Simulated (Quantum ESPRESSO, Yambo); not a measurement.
A series of runs on LiH (Fm-3m).

The database entry behind the starting cell differs from later determinations by our own check (the deuteride, about 0.2 % short), so it need not match the best structure at ambient conditions.

```
Li H
1.0
     0.00000    2.03675    2.03675
     2.03675    0.00000    2.03675
     2.03675    2.03675    0.00000
Li H
1 1
Cartesian
  0.0000 0.0000 0.0000
  2.0368 2.0368 2.0368
```

The cell and positions come from the Crystallography Open Database and are kept as given unless a step says otherwise.

G0W0 on PBE (4×4×4 mesh, Godby-Needs plasmon pole) with the screening cutoff raised and the other setting held. Program: Yambo 5.3.0.

```tsv
run	1000 × cutoff^(−3/2) (eV^(−3/2))	G0W0 gap (eV)
52 bands, screening to 442.2 eV	0.1075	4.834
52 bands, screening to 285.7 eV	0.2071	4.828
52 bands, screening to 142.9 eV	0.5854	4.770
52 bands, screening to 88.4 eV	1.203	4.724
```

Q: Fit the values against 1000 × cutoff^(−3/2) by a straight line and predict the withheld run, 52 bands, screening to 353.7 eV (1000 × cutoff^(−3/2) = 0.1503). How good is the prediction?

Least squares: the means are x = 0.5258 and y = 4.789 eV; Σ(x − x̄)(y − ȳ) = -0.07637 and Σ(x − x̄)² = 0.7389, so the slope is -0.1034.

G0W0: 4.843 −0.1034 x eV, with an r.m.s. residual of 0.007 eV. It predicts 4.828 eV; the run gave 4.832 eV, a miss of +0.004 eV, 4 % of the range of the series. The prediction is good.

An intercept here is a limit in this one setting alone. Bands and cutoff are coupled, so one setting never gives the basis limit.

Limits: not at the basis limit; coarse k mesh.

Measured cost of this study's runs, whether or not they are used above (PBE, LiH, 2 atoms, cutoff 66 Ry), all on 8 MPI ranks of Arm Neoverse V1, shared host:

| program | run | k-mesh | bands | wall time |
| --- | --- | --- | --- | --- |
| Quantum ESPRESSO's pw.x | SCF | 8×8×8 | – | 1.2 s |
| Quantum ESPRESSO's pw.x | states at fixed density | 4×4×4 | 201 | 4.1 s |

Each time is that of one step. Some steps read the files of earlier runs, which need not all be listed here.

[Paths, hosts, dates, memory and timing lines, banners, echoed tables and standing remarks are left out of the program output.]

[Logs are printed without paths, hosts, clocks, repeated set-up lines and the standing remarks that a program may print on its own settings, such as how far it seeks lower states.]

[Runs of the session that timed out or met a known fault of the program may be left out.]

[Hosts, paths, dates, database ids (printed as entryN), source tags and the programs' standing remarks are cut or masked in the printed files.]

[This study's Quantum ESPRESSO runs used version 7.5.]
